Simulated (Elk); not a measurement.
## Bands of SrMoO3 in the lowest magnetic state tried

How do the spin channels of SrMoO3 fill?

Method: PBE with U = 2.50 eV, J = 0.50 eV on Mo d (around mean field); all-electron APW+lo, Dirac cores, scalar-relativistic bands, in Elk 11.2.3 (patched build).

### Step 1. The structure

It takes space group Pm-3m (No. 221, cubic). Conventional cell: a = 4.081 Å, b = 4.081 Å, c = 4.081 Å, α = 90.00°, β = 90.00°, γ = 90.00°. Nearest to Sr lie 12 O at 2.89 Å. Mo has 6 O at 2.04 Å nearest. Nearest to O lie 2 Mo at 2.04 Å and 4 Sr at 2.89 Å. Farther neighbours and most contacts between anions are not listed.

The cell comes from a database of computed structures and need not be the stable phase.

### Step 2. The magnetic state

Bands and densities of states are read from a converged potential, so the magnetic state comes first.

This is the lowest of the starts that converged (ferro +).

The last three numbers of an atom's line are a seed field in its sphere. It points against the wanted moment and shrinks by the factor reducebf each loop.

elk.in

```
tasks
  0
  33
  73

xctype
  20

rgkmax
  7.0

nempty
  14

swidth
  0.003

reducebf
  0.6

epsengy
  1e-05

maxscl
  100

lmaxi
  2

spinpol
  .true.

sppath
  './'

avec
  7.71117673990 0.00000000000 0.00000000000
  0.00000000000 7.71117673990 0.00000000000
  0.00000000000 0.00000000000 7.71117673990

atoms
  3
  'Sr.in'
  1
  0.5000000000 0.5000000000 0.5000000000   0.000000 0.000000 0.000000
  'Mo.in'
  1
  0.0000000000 0.0000000000 0.0000000000   0.000000 0.000000 -0.200000
  'O.in'
  3
  0.5000000000 0.0000000000 0.0000000000   0.000000 0.000000 0.000000
  0.0000000000 0.5000000000 0.0000000000   0.000000 0.000000 0.000000
  0.0000000000 0.0000000000 0.5000000000   0.000000 0.000000 0.000000

ngridk
  6 6 6

dft+u
  2 1
  2 2 0.091873 0.018375

plot3d
  0 0 0
  1 0 0
  0 1 0
  0 0 1
  21 21 21
```

On the command line:

```console
OMP_NUM_THREADS=2 elk
```

Numbers of over 12 decimals in the logs are rounded to 6 here.

Log:

```text
Warning(gndstate): forces or DFT+U at lmaxo under 8 : 6
  [figures from our tests cut]: type lmaxo 8 and lmaxapw 10

--- INFO.OUT ---
┌─────────────────────────┐
│ Elk code version 11.2.3 │
└─────────────────────────┘

All units are atomic (Hartree, Bohr, etc.)

┌─────────────────────────────────────────────────┐
│ Ground-state run starting from atomic densities │
└─────────────────────────────────────────────────┘

Lattice vectors :
   7.711176740       0.000000000       0.000000000
   0.000000000       7.711176740       0.000000000
   0.000000000       0.000000000       7.711176740

Species : 1 (Sr)
 parameters loaded from : Sr.in
 name : strontium
 nuclear charge    :   -38.00000000
 electronic charge :    38.00000000
 atomic mass :    159721.4892
 muffin-tin radius :    2.600000000
 number of radial points in muffin-tin :   1193
 inner part over the whole radius :   0.9909106339E-02
 number on inner part of muffin-tin    :    847
 approximate nuclear radius :   0.8067967193E-04
 number of mesh points to nuclear radius :    415
 atomic positions (lattice), magnetic fields (Cartesian) :
  1 :   0.00000000  0.00000000  0.00000000    0.00000000  0.00000000  0.00000000

Species : 2 (Mo)
 parameters loaded from : Mo.in
 name : molybdenum
 nuclear charge    :   -42.00000000
 electronic charge :    42.00000000
 atomic mass :    174887.9214
 muffin-tin radius :    2.248756764
 number of radial points in muffin-tin :   1193
 inner part over the whole radius :   0.9919910162E-02
 number on inner part of muffin-tin    :    845
 approximate nuclear radius :   0.8334154960E-04
 number of mesh points to nuclear radius :    423
 atomic positions (lattice), magnetic fields (Cartesian) :
  1 :   0.50000000  0.50000000  0.50000000    0.00000000  0.00000000 -0.20000000

Species : 3 (O)
 parameters loaded from : O.in
 name : oxygen
 nuclear charge    :   -8.000000000
 electronic charge :    8.000000000
 atomic mass :    29165.12205
 muffin-tin radius :    1.556831606
 number of radial points in muffin-tin :    593
 inner part over the whole radius :   0.9918828045E-02
 number on inner part of muffin-tin    :    406
 approximate nuclear radius :   0.5115538663E-04
 number of mesh points to nuclear radius :    175
 atomic positions (lattice), magnetic fields (Cartesian) :
  1 :   0.00000000  0.50000000  0.50000000    0.00000000  0.00000000  0.00000000
  2 :   0.50000000  0.00000000  0.50000000    0.00000000  0.00000000  0.00000000
  3 :   0.50000000  0.50000000  0.00000000    0.00000000  0.00000000  0.00000000

Total number of atoms per unit cell :    5
Total muffin-tin volume :    168.6731450
 ratio of muffin-tin to unit cell volume :   0.3678611896

Spin treatment :
 spin-polarised
 global magnetic field (Cartesian) :    0.000000000       0.000000000       0.000000000
 collinear magnetisation in z-direction

Number of Bravais lattice symmetries :   48
Number of crystal symmetries         :   48
Crystal has inversion symmetry
Real symmetric eigensolver will be used

k-point grid :      6     6     6
k-point offset :    0.000000000       0.000000000       0.000000000
k-point set is reduced with full crystal symmetry group
Total number of k-points :       20

Muffin-tin radius times maximum |G+k| :    7.000000000
 using average radius
Maximum |G+k| for APW functions       :    3.676759638
Maximum (1/2)|G+k|²                   :    6.759280718
Maximum |G| for potential and density :    12.00000000
Constant for pseudocharge density :    8
 order of it for each species :   15  15  15
 order of it for pair densities of each species (exact exchange by exxq0 0: 15) :   15  14   5
Radial integration step length :    1

G-vector grid sizes :     30    30    30
Number of G-vectors :    13301

Maximum angular momentum used for
 APW functions            :    8
 outer part of muffin-tin :    6
 inner part of muffin-tin :    2

Number of empty states         :     70
Total number of valence states :    184
Total number of core states    :     62

Third-order local-orbitals added for an l without core states : T
Total number of local-orbitals :     50

Exchange-correlation functional :     20     0     0
 Perdew-Burke-Ernzerhof, Phys. Rev. Lett. 77, 3865 (1996)
 gradient requirement :    1
 generalised gradient approximation (GGA)

DFT+U calculation
 around mean field (AMF)
 see Phys. Rev. B 49, 14211 (1994)
 species : 2 (Mo), l = 2, U =   0.09187300, J =   0.01837500

Smearing type :    3
 Fermi-Dirac
Smearing width :   0.3000000000E-02
Effective electronic temperature (K) :    947.3250744

Mixing type :    3
 Broyden mixing, J. Phys. A: Math. Gen. 17, L317 (1984)

Kohn-Sham potential initialised from atomic data

┌──────────────────────────────┐
│ Self-consistent loop started │
└──────────────────────────────┘

┌─────────────────┐
│ Loop number : 1 │
└─────────────────┘

Energies :
 Fermi                       :     0.237624
 sum of occupied eigenvalues :     -4401.2816632800
 electron kinetic            :      7696.3641785526
 core electron kinetic       :      7505.9668840512
 Coulomb                     :     -14897.421089973
 Coulomb potential           :     -11769.635920601
 nuclear-nuclear             :     -887.42578297333
 electron-nuclear            :     -16268.099398556
 Hartree                     :      2258.1040915563
 Madelung                    :     -9012.6031296720
 xc potential                :     -327.96791016066
 xc effective B-field        :    -0.28883516816023E-01
 external B-field            :      0.000000
 exchange                    :     -250.28047938588
 correlation                 :     -4.885998
 DFT+U                       :     0.41566471358956E-02
 electron entropic           :    -0.21147959466145E-02
 total energy                :     -7456.2213471622
 (external B-field energy excluded from total)

Density of states at Fermi energy :    71.09952767
 (states/Hartree/unit cell)

Estimated indirect band gap :   0.4367681834E-02
 from k-point 15 to k-point 6
Estimated direct band gap   :   0.6976825462E-02
 at k-point 6

Charges :
 core                        :    62.00000000
 valence                     :    42.00000000
 interstitial                :    7.210493637
 muffin-tins (core leakage)
  species : 1 (Sr)
   atom 1                    :    35.80395172     (  0.2879820281E-04)
  species : 2 (Mo)
   atom 1                    :    38.31975300     (  0.5174985109E-05)
  species : 3 (O)
   atom 1                    :    7.555267212     ( -0.8572278709E-07)
   atom 2                    :    7.555267212     ( -0.8572278709E-07)
   atom 3                    :    7.555267212     ( -0.8572278709E-07)
 total in muffin-tins        :    96.78950636
 total calculated charge     :    103.9989633
 total charge                :    104.0000000
 error                       :   0.1036650214E-02

Moments :
 interstitial                :   0.3216608205
 muffin-tins
  species : 1 (Sr)
   atom 1                    :   0.1200073928E-01
  species : 2 (Mo)
   atom 1                    :    1.010084491
  species : 3 (O)
   atom 1                    :   0.1725624777E-01
   atom 2                    :   0.1725624777E-01
   atom 3                    :   0.1725624777E-01
 total in muffin-tins        :    1.073853974
 total moment                :    1.395514794

[... earlier loops left out ...]

┌──────────────────┐
│ Loop number : 26 │
└──────────────────┘

Energies :
 Fermi                       :     0.334279
 sum of occupied eigenvalues :     -4391.6714337332
 electron kinetic            :      7698.7127891587
 core electron kinetic       :      7505.5492030695
 Coulomb                     :     -14899.370946478
 Coulomb potential           :     -11758.825294901
 nuclear-nuclear             :     -887.42578297333
 electron-nuclear            :     -16282.691982787
 Hartree                     :      2270.7468192822
 Madelung                    :     -9019.9582990279
 xc potential                :     -331.55609700229
 xc effective B-field        :    -0.28309553797383E-02
 external B-field            :      0.000000
 exchange                    :     -249.83392790703
 correlation                 :     -4.912522
 DFT+U                       :     0.18366934558712E-02
 electron entropic           :    -0.20285457444699E-02
 total energy                :     -7455.4047988287
 (external B-field energy excluded from total)

Density of states at Fermi energy :    71.23421631
 (states/Hartree/unit cell)

Estimated indirect band gap :   0.1523284706E-02
 from k-point 8 to k-point 6
Estimated direct band gap   :   0.4327188707E-02
 at k-point 6

Charges :
 core                        :    62.00000000
 valence                     :    42.00000000
 interstitial                :    7.742905364
 muffin-tins (core leakage)
  species : 1 (Sr)
   atom 1                    :    35.91189375     (  0.2800038832E-04)
  species : 2 (Mo)
   atom 1                    :    39.31868388     (  0.4757237555E-05)
  species : 3 (O)
   atom 1                    :    7.008839005     ( -0.8074789193E-07)
   atom 2                    :    7.008839005     ( -0.8074789193E-07)
   atom 3                    :    7.008839005     ( -0.8074789193E-07)
 total in muffin-tins        :    96.25709464
 total calculated charge     :    103.9992019
 total charge                :    104.0000000
 error                       :   0.7980749413E-03

Moments :
 interstitial                :   0.7022254676E-01
 muffin-tins
  species : 1 (Sr)
   atom 1                    :  -0.2751760133E-03
  species : 2 (Mo)
   atom 1                    :   0.3275607555
  species : 3 (O)
   atom 1                    :   0.2333780622E-01
   atom 2                    :   0.2333780622E-01
   atom 3                    :   0.2333780622E-01
 total in muffin-tins        :   0.3972989982
 total moment                :   0.4675215449

┌──────────────────────────────┐
│ Self-consistent loop stopped │
└──────────────────────────────┘

Warning : forces or DFT+U at lmaxo under 8 : 6

Wrote STATE.OUT
```

Wall time 15 min (2 threads of Intel Xeon Platinum 8259CL at 2.50GHz (Skylake/Cascade Lake), shared host); peak memory 0.24 GiB; 27 min of CPU time.

Spin moment in the muffin-tin sphere by atom:

```
atom  spin moment in the muffin-tin sphere (μB)
 Sr1                                      0.000
 Mo2                                      0.328
  O3                                      0.023
  O4                                      0.023
  O5                                      0.023
```

Read from the output:

```
density of states at the Fermi level : 2.618 states/eV/cell
moment between the spheres           : 0.07022 μB
magnetization                        : 0.4675 μB
final state                          : ferromagnetic
```

### Step 3. Levels along a path and on the mesh

The potential is kept. Point names follow a standard table for this cell's lattice and can differ from other conventions. The density of states is interpolated from the levels on the mesh (so its value at the Fermi level can differ from the smeared one of the ground-state run), and the bands are solved anew along a path of special points.

Edit elk.in of step 2 so:

```diff
@@ -1,5 +1,5 @@
 tasks
-  0
-  33
-  73
+  10
+  20
+  15
 
@@ -47,3 +47,3 @@
   1
-  0.0000000000 0.0000000000 0.0000000000   0.000000 0.000000 -0.200000
+  0.0000000000 0.0000000000 0.0000000000   0.000000 0.000000 -0.000200
   'O.in'
@@ -61,7 +61,14 @@
 
-plot3d
-  0 0 0
-  1 0 0
-  0 1 0
-  0 0 1
-  21 21 21
+wplot
+  300 60 1
+  -0.35000 0.25000
+
+plot1d
+  7 84
+  0.00000000 0.00000000 0.00000000
+  0.00000000 0.50000000 0.00000000
+  0.50000000 0.50000000 0.00000000
+  0.00000000 0.00000000 0.00000000
+  0.50000000 0.50000000 0.50000000
+  0.00000000 0.50000000 0.00000000
+  0.50000000 0.50000000 0.50000000
```

On the command line:

```console
OMP_NUM_THREADS=2 elk
```

Log:

```text
┌─────────────────────────────────┐
│ Elk code version 11.2.3 started │
└─────────────────────────────────┘

Info(readinput): the functional depends on the density's gradient
 muffin-tin radial points multiplied by    2.00000
 (not where nrmtscf is given)

┌───────────────────┐
│ Current task : 10 │
└───────────────────┘
Info(checkmt): changed muffin-tin radius of species 2 (Mo) from   2.6000 to   2.2488
Info(checkmt): changed muffin-tin radius of species 3 (O) from   1.8000 to   1.5568

Info(findsymcrys): atomic basis shift (lattice) :
  0.5000000000      0.5000000000      0.5000000000
See GEOMETRY.OUT for new atomic positions

Info(writedos):
 Total density of states written to TDOS.OUT

 Partial density of states written to PDOS_Sss_Aaaaa.OUT
 for all species and atoms

 Spin-quantisation axis :    0.000000000       0.000000000       1.000000000

 Eigenvalues of a random matrix symmetrised with the site
 symmetries in the Yₗₘ basis written to ELMIREP.OUT for all
 species and atoms. Degenerate eigenvalues correspond to
 irreducible representations of each site symmetry group

 Interstitial density of states written to IDOS.OUT

 Fermi energy is at zero in plots

 DOS units are states/Hartree/unit cell

┌───────────────────┐
│ Current task : 20 │
└───────────────────┘

Info(bandstr):
 Band structure plot written to BAND.OUT

 Fermi energy is at zero in plot

 Vertex location lines written to BANDLINES.OUT

┌───────────────────┐
│ Current task : 15 │
└───────────────────┘

Info(writelsj):
 muffin-tin L, S and J expectation values written to LSJ.OUT

┌──────────────────┐
│ Elk code stopped │
└──────────────────┘
```

Run time: 4.1 min. Hardware: 2 threads; peak memory 0.37 GiB; 7.6 min of CPU time.

Electronic bands along the path, in eV, zero at the Fermi level; # counts the bands kept:

```
          point  up #10  up #11  up #12  up #13  down #10  down #11  down #12  down #13
              Γ   -1.98   -1.98   -1.98    1.58     -1.56     -1.56     -1.56      1.59
0.55 of the way   -1.90   -0.51   -0.51    1.59     -1.47     -0.15     -0.14      1.60
              X   -1.84    0.39    0.39    1.59     -1.41      0.75      0.76      1.60
0.45 of the way   -0.76    0.40    0.58    2.36     -0.38      0.77      0.96      2.38
              M    0.41    0.41    1.13    2.62      0.79      0.79      1.53      2.66
        halfway   -0.72   -0.55   -0.15    2.27     -0.35     -0.18      0.22      2.29
              Γ   -1.98   -1.98   -1.98    1.58     -1.56     -1.56     -1.56      1.59
        halfway   -0.15   -0.03   -0.03    4.18      0.24      0.34      0.34      4.21
              R    1.31    1.31    1.31    4.42      1.71      1.71      1.71      4.45
        halfway    0.01    0.67    0.73    4.15      0.39      1.06      1.12      4.17
              X   -1.84    0.39    0.39    1.59     -1.41      0.75      0.76      1.60
0.53 of the way    0.15    0.72    0.78    4.36      0.53      1.10      1.17      4.39
              R    1.31    1.31    1.31    4.42      1.71      1.71      1.71      4.45
```

The density of states has structure finer than the step of the table below, so its rows give means over 0.5 eV, whole bins alone (the curve runs from -9.52 to 6.75 eV). Peaks (eV: height): up -7.07: 2.81, -5.88: 3.33, -4.14: 4.34, 0.38: 2.40; down -7.02: 2.38, -5.77: 3.35, -4.08: 4.33, 5.17: 2.42; Sr1 p up -6.04: 0.032, -4.19: 0.0283, 5.17: 0.0237, 6.20: 0.0341; Sr1 p down -5.99: 0.0328, -4.14: 0.028, 5.22: 0.024, 6.26: 0.0344; Mo2 d up -7.13: 0.462, 0.38: 1.49, 2.78: 0.435, 5.82: 0.393.

Density of states against energy, zero at the Fermi level; means over each step; 7 of 8 lines; values in states/eV/cell:

```
energy (eV)      up    down  Sr1 p up  Sr1 p down  Mo2 d up  Mo2 d down  O3 p up
       -8.5       0       0         0           0         0           0        0
       -8.0  0.0284  0.0191    6.5e-6      6.5e-6   0.00785     0.00527  0.00454
       -7.5    1.48    1.40   0.00168     0.00113     0.327       0.328    0.238
       -7.0    2.17    2.01   0.00998     0.00687     0.346       0.311    0.343
       -6.5    1.85    1.73    0.0237      0.0216     0.254       0.215    0.283
       -6.0    2.86    2.68    0.0293      0.0299     0.342       0.294    0.468
       -5.5    1.85    2.22    0.0110      0.0155     0.178       0.207    0.323
       -5.0    1.38    1.43   0.00747     0.00795    0.0801      0.0852    0.260
       -4.5    1.42    1.21   0.00966     0.00790    0.0352      0.0309    0.298
       -4.0    3.40    3.53    0.0159      0.0180    0.0735      0.0719    0.749
       -3.5    1.35    1.43   0.00172     0.00227   0.00590     0.00731    0.317
       -3.0   0.224   0.359    4.9e-5      1.1e-4    2.4e-4      4.1e-4   0.0560
       -2.5       0       0         0           0         0           0        0
       -2.0  0.0335       0         0           0    0.0236           0   2.5e-4
       -1.5   0.325  0.0627    3.9e-5           0     0.216      0.0435  0.00850
       -1.0   0.678   0.439    3.4e-4      7.1e-5     0.427       0.289   0.0293
       -0.5   0.787   0.709    6.3e-4      3.8e-4     0.487       0.451   0.0428
        0.0    1.57   0.874   0.00143      6.9e-4     0.965       0.547    0.101
        0.5    1.86    1.89   0.00250     0.00173      1.17        1.18    0.121
        1.0   0.735    1.55   0.00149     0.00231     0.484       1.000   0.0429
        1.5  0.0582   0.516    2.9e-5      8.6e-4    0.0460       0.352   8.4e-4
        2.0   0.327   0.318    1.6e-4      1.5e-4     0.252       0.246  0.00382
        2.5   0.573   0.560    4.6e-4      4.5e-4     0.401       0.395   0.0127
        3.0   0.651   0.651   0.00137     0.00129     0.387       0.391   0.0218
        3.5   0.662   0.657   0.00343     0.00324     0.269       0.271   0.0241
        4.0   0.863   0.851   0.00723     0.00695     0.225       0.226   0.0320
        4.5    1.22    1.20    0.0104      0.0103     0.206       0.211   0.0535
        5.0    1.90    1.86    0.0183      0.0178     0.265       0.263   0.0888
        5.5    1.73    1.79    0.0200      0.0205     0.235       0.244   0.0909
        6.0    1.45    1.45    0.0253      0.0250     0.281       0.282   0.0827
```

### Step 4. Summary of results

```json
{
 "state": "ferromagnetic",
 "largest moment": "0.328 μB"
}
```

What this shows: Right at the Fermi level (the table gives means over its steps) the density of states is 1.7 states/eV a cell for spin up and 0.85 for spin down. Within the window shown, the centres of the Mo2 d states of the two spins lie 0.27 eV apart, a rough measure of the splitting of the spins, to which the U adds. The state is the lowest of the starts that converged; no opposed start was among them. These are Kohn–Sham levels without spin–orbit coupling. The net moment is no whole number, as in a metal, where a U can create or inflate moments that the crystal lacks. With a GGA and lmaxo under 10 this build's totals carry angular errors that reach some ten meV an atom in oxides, so smaller differences are in doubt.

[Logs and program files are shortened in this print: banners, set-up blocks, solver, clock and traceback lines can be left out without a mark of their own.]

[Logs are printed without paths, hosts, clocks, repeated set-up lines and the standing remarks that a program may print on its own settings, such as how far it seeks lower states.]

[Hosts, paths, dates, database ids (printed as entryN), source tags and the programs' standing remarks are cut or masked in the printed files.]

[Where a cell is said to come from a database of computed structures, the database is the Materials Project.]
